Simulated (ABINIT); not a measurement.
# BP: electron–phonon self-energy of the band edges in ABINIT

Aim: the zero-point and thermal shift of the gap of BP in non-adiabatic Allen–Heine–Cardona theory.

Calculated with ABINIT 10.8.3; DFT LDA, scalar-relativistic, plane waves, PseudoDojo norm-conserving pseudopotentials.

### 1. The starting structure

Symmetry: F-43m, No. 216, cubic system. The conventional cell has a = 4.538 Å, b = 4.538 Å, c = 4.538 Å, α = 90.00°, β = 90.00°, γ = 90.00°. Nearest to B lie 4 P at 1.97 Å. P has 4 B at 1.97 Å nearest. Farther neighbours are not listed.

### 2. Ground state

The ground state, with its potential written out for the Sternheimer part of the self-energy.

Input file gs.abi:

```
# ground state
tolvrs 1.0d-16
prtden 1
prtwf 1

# basis, mesh and filling
ecut 38.0
ngkpt 8 8 8
nshiftk 1
shiftk 0.0 0.0 0.0
istwfk *1
occopt 1
nband 4
nstep 100
diemac 9.0
prtebands 0
prtgsr 0

# cell and atoms
acell 3*1.0 Angstrom
rprim 
    -2.269 0.0 2.269
    0.0 2.269 2.269
    -2.269 2.269 0.0
ntypat 2
znucl 5 15
natom 2
typat 1 2
xred 
    0.0 0.0 0.0
    0.25 0.25 0.25
pp_dirpath "./pseudo"
pseudos "B.upf, P.upf"

prtpot 1
```

The run is started by

```sh
$ OMP_NUM_THREADS=1 mpirun -n 5 abinit gs.abi > gs.log
```

Numbers of over 12 decimals in the logs are rounded to 6 here.

What it wrote:

```text
- input  file    -> gs.abi
- output file    -> gs.abo
- root for input  files -> gsi
- root for output files -> gso

 Symmetries : space group F-4 3 m (#216); Bravais cF (face-center cubic)
================================================================================
 Values of the parameters that define the memory need of the present run
     intxc =       0    ionmov =       0      iscf =       7    lmnmax =       6
     lnmax =       6     mgfft =      36  mpssoang =       3    mqgrid =    3001
[...]
0.04688    0.09375    0.04688    0.02344    0.01172
           xangst      0.0000000000E+00  0.0000000000E+00  0.0000000000E+00
[...]
xcart      0.0000000000E+00  0.0000000000E+00  0.0000000000E+00
                      -2.1438942898E+00  2.1438942898E+00  2.1438942898E+00
             xred      0.0000000000E+00  0.0000000000E+00  0.0000000000E+00
                       2.5000000000E-01  2.5000000000E-01  2.5000000000E-01
            znucl        5.00000   15.00000

================================================================================
[key lines of the parts left out:]
pressure_GPa:  -5.5718E+00
```

It took 6.1 s on 5 MPI ranks of Intel Xeon at 2.80GHz (Skylake/Cascade Lake), shared host; peak memory 0.08 GiB.

Numbers from this step:

```
free energy     : -270.6289 eV
volume per atom : 11.68 Å³
pressure        : -5.572 GPa
```

At -5.6 GPa the cell is away from the equilibrium volume of this level: left free, it would shrink.

### 3. Phonons and first-order potentials

Phonons and first-order potentials on the 4×4×4 mesh, with the field response for the long-range dipole terms.

Input file dfpt.abi:

```
ndtset 9

# common to the responses
getwfk_filepath "gso_WFK"
nqpt 1
kptopt 3
rfphon 1
rfatpol 1 2
rfdir 1 1 1
tolvrs 1.0d-08
prtpot 1
prtwf 0
prepgkk 0

# d/dk
qpt1 0.0 0.0 0.0
kptopt1 2
rfphon1 0
rfelfd1 2
iscf1 -3
tolvrs1 0.0
tolwfr1 1.0d-18
prtwf1 1
prtpot1 0

# zone centre: displacements and field
qpt2 0.0 0.0 0.0
kptopt2 2
rfelfd2 3
getddk2 1

# the other wavevectors
qpt3 0.25 0.0 0.0
qpt4 0.5 0.0 0.0
qpt5 0.25 0.25 0.0
qpt6 0.5 0.25 0.0
qpt7 -0.25 0.25 0.0
qpt8 0.5 0.5 0.0
qpt9 -0.25 0.5 0.25
getwfq_filepath3 "gso_WFK"
getwfq_filepath4 "gso_WFK"
getwfq_filepath5 "gso_WFK"
getwfq_filepath6 "gso_WFK"
getwfq_filepath7 "gso_WFK"
getwfq_filepath8 "gso_WFK"
getwfq_filepath9 "gso_WFK"

# basis, mesh and filling
ecut 38.0
ngkpt 8 8 8
nshiftk 1
shiftk 0.0 0.0 0.0
istwfk *1
occopt 1
nband 4
nstep 100
diemac 9.0
prtebands 0
prtgsr 0

# cell and atoms
acell 3*1.0 Angstrom
rprim 
    -2.269 0.0 2.269
    0.0 2.269 2.269
    -2.269 2.269 0.0
ntypat 2
znucl 5 15
natom 2
typat 1 2
xred 
    0.0 0.0 0.0
    0.25 0.25 0.25
pp_dirpath "./pseudo"
pseudos "B.upf, P.upf"
```

The run is started by

```sh
$ OMP_NUM_THREADS=1 mpirun -n 5 abinit dfpt.abi > dfpt.log
```

What it wrote:

```text
- input  file    -> dfpt.abi
- output file    -> dfpt.abo
- root for input  files -> dfpti
- root for output files -> dfpto

 DATASET    1 : space group F-4 3 m (#216); Bravais cF (face-center cubic)
================================================================================
 Values of the parameters that define the memory need for DATASET  1 (RF).
     intxc =       0      iscf =      -3    lmnmax =       6     lnmax =       6
     mgfft =      36  mpssoang =       3    mqgrid =    3001     natom =       2
[...]
[...]
                       outvars : Printing only first  50 k-points.
           xangst      0.0000000000E+00  0.0000000000E+00  0.0000000000E+00
[...]
xcart      0.0000000000E+00  0.0000000000E+00  0.0000000000E+00
                      -2.1438942898E+00  2.1438942898E+00  2.1438942898E+00
             xred      0.0000000000E+00  0.0000000000E+00  0.0000000000E+00
                       2.5000000000E-01  2.5000000000E-01  2.5000000000E-01
            znucl        5.00000   15.00000

================================================================================
```

Elapsed: 25 min, on 5 MPI ranks; peak memory 0.13 GiB.

ε∞:

```
9.48 0.00 0.00
0.00 9.48 0.00
0.00 0.00 9.48
```

The ε∞ is isotropic, 9.48.

### 4. Bands for the sum, n bands 18

The sum over wavevectors needs wavefunctions at k + q, with a few empty bands.

Input file nscf4_14.abi:

```
# bands on the mesh of the sum
iscf -2
getden_filepath "gso_DEN"
tolwfr 1.0d-16
nbdbuf 4
prtwf 1

# basis, mesh and filling
ecut 38.0
ngkpt 4 4 4
nshiftk 1
shiftk 0.0 0.0 0.0
istwfk *1
occopt 1
nband 18
nstep 100
diemac 9.0
prtebands 0
prtgsr 0

# cell and atoms
acell 3*1.0 Angstrom
rprim 
    -2.269 0.0 2.269
    0.0 2.269 2.269
    -2.269 2.269 0.0
ntypat 2
znucl 5 15
natom 2
typat 1 2
xred 
    0.0 0.0 0.0
    0.25 0.25 0.25
pp_dirpath "./pseudo"
pseudos "B.upf, P.upf"
```

The run is started by

```sh
$ OMP_NUM_THREADS=1 mpirun -n 5 abinit nscf4_14.abi > nscf4_14.log
```

What it wrote:

```text
- input  file    -> nscf4_14.abi
- output file    -> nscf4_14.abo
- root for input  files -> nscf4_14i
- root for output files -> nscf4_14o

 Symmetries : space group F-4 3 m (#216); Bravais cF (face-center cubic)
================================================================================
 Values of the parameters that define the memory need of the present run
     intxc =       0    ionmov =       0      iscf =      -2    lmnmax =       6
     lnmax =       6     mgfft =      36  mpssoang =       3    mqgrid =    3001
[...]
typat      1  2
              wtk        0.01563    0.12500    0.06250    0.09375    0.37500    0.18750
                         0.04688    0.09375
           xangst      0.0000000000E+00  0.0000000000E+00  0.0000000000E+00
[...]
xcart      0.0000000000E+00  0.0000000000E+00  0.0000000000E+00
                      -2.1438942898E+00  2.1438942898E+00  2.1438942898E+00
             xred      0.0000000000E+00  0.0000000000E+00  0.0000000000E+00
                       2.5000000000E-01  2.5000000000E-01  2.5000000000E-01
            znucl        5.00000   15.00000

================================================================================
```

Elapsed: 10 s, on 5 MPI ranks; peak memory 0.07 GiB.

Numbers from this step:

- gap on the mesh of this run: 1.318 eV

### 5. Self-energy, k-mesh 4×4×4, fine mesh 4×4×4

The Fan–Migdal and Debye–Waller terms at the band edges. High empty bands enter by the Sternheimer equation, and the divergence of polar coupling at the zone centre is integrated analytically.

Input file eph_q4.abi:

```
# electron-phonon self-energy
optdriver 7
eph_task 4
getddb_filepath "merged_DDB"
getdvdb_filepath "merged_DVDB"
getwfk_filepath "nscf4_14o_WFK"
getpot_filepath "gso_POT"
ddb_ngqpt 4 4 4
eph_ngqpt_fine 4 4 4
eph_stern 1
eph_intmeth 1
zcut 0.01 eV
tmesh 0.0 100.0 9
gw_qprange 0
symsigma 1
eph_frohl_ntheta 12
nfreqsp 241
freqspmax 2.4 eV
prtphdos 0
mixprec 1
boxcutmin 1.1
tolwfr 1.0d-14

# basis, mesh and filling
ecut 38.0
ngkpt 4 4 4
nshiftk 1
shiftk 0.0 0.0 0.0
istwfk *1
occopt 1
nband 14
nstep 100
diemac 9.0
prtebands 0
prtgsr 0

# cell and atoms
acell 3*1.0 Angstrom
rprim 
    -2.269 0.0 2.269
    0.0 2.269 2.269
    -2.269 2.269 0.0
ntypat 2
znucl 5 15
natom 2
typat 1 2
xred 
    0.0 0.0 0.0
    0.25 0.25 0.25
pp_dirpath "./pseudo"
pseudos "B.upf, P.upf"
```

Input file mrgddb.in:

```
merged_DDB
merged
8
dfpto_DS2_DDB
dfpto_DS3_DDB
dfpto_DS4_DDB
dfpto_DS5_DDB
dfpto_DS6_DDB
dfpto_DS7_DDB
dfpto_DS8_DDB
dfpto_DS9_DDB
```

Input file mrgdv.in:

```
merged_DVDB
merged
28
dfpto_DS2_POT1
dfpto_DS2_POT4
dfpto_DS3_POT1
dfpto_DS3_POT2
dfpto_DS3_POT4
dfpto_DS3_POT5
dfpto_DS4_POT1
dfpto_DS4_POT2
dfpto_DS4_POT4
dfpto_DS4_POT5
dfpto_DS5_POT1
dfpto_DS5_POT4
dfpto_DS6_POT1
dfpto_DS6_POT2
dfpto_DS6_POT3
dfpto_DS6_POT4
dfpto_DS6_POT5
dfpto_DS6_POT6
dfpto_DS7_POT1
dfpto_DS7_POT3
dfpto_DS7_POT4
dfpto_DS7_POT6
dfpto_DS8_POT1
dfpto_DS8_POT4
dfpto_DS9_POT1
dfpto_DS9_POT2
dfpto_DS9_POT4
dfpto_DS9_POT5
```

The run is started by

```sh
$ OMP_NUM_THREADS=1 mpirun -n 5 abinit eph_q4.abi > eph_q4.log
```

What it wrote:

```text
- input  file    -> eph_q4.abi
- output file    -> eph_q4.abo
- root for input  files -> eph_q4i
- root for output files -> eph_q4o

 Symmetries : space group F-4 3 m (#216); Bravais cF (face-center cubic)
================================================================================
 Values of the parameters that define the memory need of the present run
     intxc =       0    ionmov =       0      iscf =       7    lmnmax =       6
     lnmax =       6     mgfft =      20  mpssoang =       3    mqgrid =    3001
[...]
tolwfr      1.00000000E-14
            tmesh      0.00000000E+00  1.00000000E+02  9.00000000E+00
            typat      1  2
           xangst      0.0000000000E+00  0.0000000000E+00  0.0000000000E+00
[...]
xcart      0.0000000000E+00  0.0000000000E+00  0.0000000000E+00
                      -2.1438942898E+00  2.1438942898E+00  2.1438942898E+00
             xred      0.0000000000E+00  0.0000000000E+00  0.0000000000E+00
                       2.5000000000E-01  2.5000000000E-01  2.5000000000E-01
             zcut      3.67493222E-04 Hartree
            znucl        5.00000   15.00000

================================================================================
```

Elapsed: 7.1 s, on 5 MPI ranks; peak memory 0.08 GiB.

Bands 1 to 4 are filled. Self energy, by row:

```csv
T (K),k1,k2,k3,band,E_KS (eV),E_QP (eV),E_QP - E_KS (eV),Re Sigma(E_KS) (eV),Im Sigma(E_KS) (eV),Z,Fan-Migdal (eV),Debye-Waller (eV)
0,0,0,0,2,7.258,7.293,0.034,0.053,0,0.648,-0.714,0.766
0,0,0,0,3,7.258,7.293,0.034,0.053,0,0.648,-0.714,0.766
0,0,0,0,4,7.258,7.293,0.034,0.053,0,0.648,-0.714,0.766
0,0,0,0,5,10.64,10.61,-0.034,-0.045,-0.001,0.743,-0.495,0.45
0,0,0,0,6,10.64,10.61,-0.034,-0.045,-0.001,0.743,-0.495,0.45
0,0,0,0,7,10.64,10.61,-0.034,-0.045,-0.001,0.743,-0.495,0.45
300,0,0,0,2,7.258,7.295,0.037,0.058,-0.001,0.634,-0.972,1.03
300,0,0,0,3,7.258,7.295,0.037,0.058,-0.001,0.634,-0.972,1.03
300,0,0,0,4,7.258,7.295,0.037,0.058,-0.001,0.634,-0.972,1.03
300,0,0,0,5,10.64,10.61,-0.035,-0.049,-0.001,0.725,-0.674,0.625
300,0,0,0,6,10.64,10.61,-0.035,-0.049,-0.001,0.725,-0.674,0.625
300,0,0,0,7,10.64,10.61,-0.035,-0.049,-0.001,0.725,-0.674,0.625
600,0,0,0,2,7.258,7.304,0.045,0.08,-0.001,0.568,-1.552,1.632
600,0,0,0,3,7.258,7.304,0.045,0.08,-0.001,0.568,-1.552,1.632
600,0,0,0,4,7.258,7.304,0.045,0.08,-0.001,0.568,-1.552,1.632
600,0,0,0,5,10.64,10.6,-0.044,-0.067,-0.002,0.657,-1.078,1.01
600,0,0,0,6,10.64,10.6,-0.044,-0.067,-0.002,0.657,-1.078,1.01
600,0,0,0,7,10.64,10.6,-0.044,-0.067,-0.002,0.657,-1.078,1.01
0,0.5,0.5,0,3,3.155,3.161,0.006,0.007,-0.002,0.836,-0.485,0.493
0,0.5,0.5,0,4,3.155,3.161,0.006,0.007,-0.002,0.836,-0.485,0.493
0,0.5,0.5,0,5,8.577,8.528,-0.048,-0.066,-0.004,0.734,-0.155,0.089
300,0.5,0.5,0,3,3.155,3.168,0.013,0.016,-0.002,0.816,-0.65,0.666
300,0.5,0.5,0,4,3.155,3.168,0.013,0.016,-0.002,0.816,-0.65,0.666
300,0.5,0.5,0,5,8.577,8.526,-0.051,-0.073,-0.005,0.697,-0.208,0.134
600,0.5,0.5,0,3,3.155,3.178,0.023,0.03,-0.003,0.755,-1.028,1.058
600,0.5,0.5,0,4,3.155,3.178,0.023,0.03,-0.003,0.755,-1.028,1.058
600,0.5,0.5,0,5,8.577,8.518,-0.059,-0.098,-0.007,0.597,-0.326,0.228
```

Non-adiabatic Allen-Heine-Cardona theory, fixed cell. The shift of the fundamental gap, on the mass shell by temperature:

```csv
temperature (K),"shift of the fundamental gap, on the mass shell (meV)"
0,-119
100,-119
200,-122
300,-131
400,-145
500,-161
600,-178
700,-197
800,-217
```

### 6. Self-energy, k-mesh 8×8×8, fine mesh 8×8×8

A denser mesh for the sum, with the potentials interpolated from the coarse one.

eph_q8.abi, as its differences from eph_q4.abi of step 5:

```diff
@@ -5,6 +5,6 @@
 getdvdb_filepath "merged_DVDB"
-getwfk_filepath "nscf4_14o_WFK"
+getwfk_filepath "nscf8_14o_WFK"
 getpot_filepath "gso_POT"
 ddb_ngqpt 4 4 4
-eph_ngqpt_fine 4 4 4
+eph_ngqpt_fine 8 8 8
 eph_stern 1
@@ -25,3 +25,3 @@
 ecut 38.0
-ngkpt 4 4 4
+ngkpt 8 8 8
 nshiftk 1
```

The run is started by

```sh
$ OMP_NUM_THREADS=1 mpirun -n 5 abinit eph_q8.abi > eph_q8.log
```

What it wrote:

```text
- input  file    -> eph_q8.abi
- output file    -> eph_q8.abo
- root for input  files -> eph_q8i
- root for output files -> eph_q8o

 Symmetries : space group F-4 3 m (#216); Bravais cF (face-center cubic)
================================================================================
 Values of the parameters that define the memory need of the present run
     intxc =       0    ionmov =       0      iscf =       7    lmnmax =       6
     lnmax =       6     mgfft =      20  mpssoang =       3    mqgrid =    3001
[...]
tolwfr      1.00000000E-14
            tmesh      0.00000000E+00  1.00000000E+02  9.00000000E+00
            typat      1  2
           xangst      0.0000000000E+00  0.0000000000E+00  0.0000000000E+00
[...]
xcart      0.0000000000E+00  0.0000000000E+00  0.0000000000E+00
                      -2.1438942898E+00  2.1438942898E+00  2.1438942898E+00
             xred      0.0000000000E+00  0.0000000000E+00  0.0000000000E+00
                       2.5000000000E-01  2.5000000000E-01  2.5000000000E-01
             zcut      3.67493222E-04 Hartree
            znucl        5.00000   15.00000

================================================================================
```

It took 31 s on 5 MPI ranks; peak memory 0.11 GiB.

Bands 1 to 4 are filled; E_QP and Z are left blank where the level sits near a pole and the linearised equation fails. Self energy, by row:

```
T (K)     k1     k2  k3  band  E_KS (eV)  E_QP (eV)  E_QP - E_KS (eV)  Re Sigma(E_KS) (eV)  Im Sigma(E_KS) (eV)      Z  Fan-Migdal (eV)  Debye-Waller (eV)
    0      0      0   0     2      7.258      7.309              0.05                0.056               -0.001  0.892           -0.725              0.781
    0      0      0   0     3      7.258      7.309              0.05                0.056               -0.001  0.892           -0.725              0.781
    0      0      0   0     4      7.258      7.309              0.05                0.056               -0.001  0.892           -0.725              0.781
    0      0      0   0     5      10.64          -                 -                -0.03               -0.039      -            -0.49              0.459
    0      0      0   0     6      10.64          -                 -                -0.03               -0.039      -            -0.49              0.459
    0      0      0   0     7      10.64          -                 -                -0.03               -0.039      -            -0.49              0.459
  300      0      0   0     2      7.258      7.315             0.057                0.065               -0.001  0.879           -1.025              1.089
  300      0      0   0     3      7.258      7.315             0.057                0.065               -0.001  0.879           -1.025              1.089
  300      0      0   0     4      7.258      7.315             0.057                0.065               -0.001  0.879           -1.025              1.089
  300      0      0   0     5      10.64          -                 -               -0.035               -0.056      -           -0.698              0.663
  300      0      0   0     6      10.64          -                 -               -0.035               -0.056      -           -0.698              0.663
  300      0      0   0     7      10.64          -                 -               -0.035               -0.056      -           -0.698              0.663
  600      0      0   0     2      7.258      7.335             0.077                0.092               -0.001  0.835           -1.655              1.748
  600      0      0   0     3      7.258      7.335             0.077                0.092               -0.001  0.835           -1.655              1.748
  600      0      0   0     4      7.258      7.335             0.077                0.092               -0.001  0.835           -1.655              1.748
  600      0      0   0     5      10.64      10.62            -0.028               -0.043               -0.113  0.654           -1.129              1.085
  600      0      0   0     6      10.64      10.62            -0.028               -0.043               -0.113  0.654           -1.129              1.085
  600      0      0   0     7      10.64      10.62            -0.028               -0.043               -0.113  0.654           -1.129              1.085
    0  0.375  0.375   0     3      3.507      3.499            -0.008               -0.009               -0.104  0.964           -0.524              0.515
    0  0.375  0.375   0     4      3.507      3.499            -0.008               -0.009               -0.104  0.964           -0.524              0.515
    0  0.375  0.375   0     5      8.488       8.44            -0.048               -0.052               -0.001  0.909           -0.287              0.234
  300  0.375  0.375   0     3      3.507      3.498            -0.009               -0.012               -0.122  0.789           -0.733              0.722
  300  0.375  0.375   0     4      3.507      3.498            -0.009               -0.012               -0.122  0.789           -0.733              0.722
  300  0.375  0.375   0     5      8.488      8.434            -0.054                -0.06               -0.002  0.895           -0.402              0.342
  600  0.375  0.375   0     3      3.507      3.492            -0.015               -0.029               -0.175  0.522           -1.191              1.162
  600  0.375  0.375   0     4      3.507      3.492            -0.015               -0.029               -0.175  0.522           -1.191              1.162
  600  0.375  0.375   0     5      8.488      8.413            -0.076               -0.085               -0.004   0.89           -0.648              0.563
```

Non-adiabatic Allen-Heine-Cardona theory, fixed cell. Table of shift of the fundamental gap, on the mass shell by temperature:

| temperature (K) | shift of the fundamental gap, on the mass shell (meV) |
| --- | --- |
| 0 | -108 |
| 100 | -110 |
| 200 | -114 |
| 300 | -125 |
| 400 | -139 |
| 500 | -157 |
| 600 | -177 |
| 700 | -199 |
| 800 | -220 |

On the mass shell the zero-point shift moves by +11 meV from the mesh before. The band edge has moved to another point of the mesh, so part of the change comes from another state.

(Part 1 of 3 ends here.)

[Launcher and loader lines and one remark on files are left out of these logs.]

[Logs are printed without paths, hosts, clocks, repeated set-up lines and the standing remarks that a program may print on its own settings, such as how far it seeks lower states.]

[Hosts, paths, dates, database ids (printed as entryN), source tags and the programs' standing remarks are cut or masked in the printed files.]
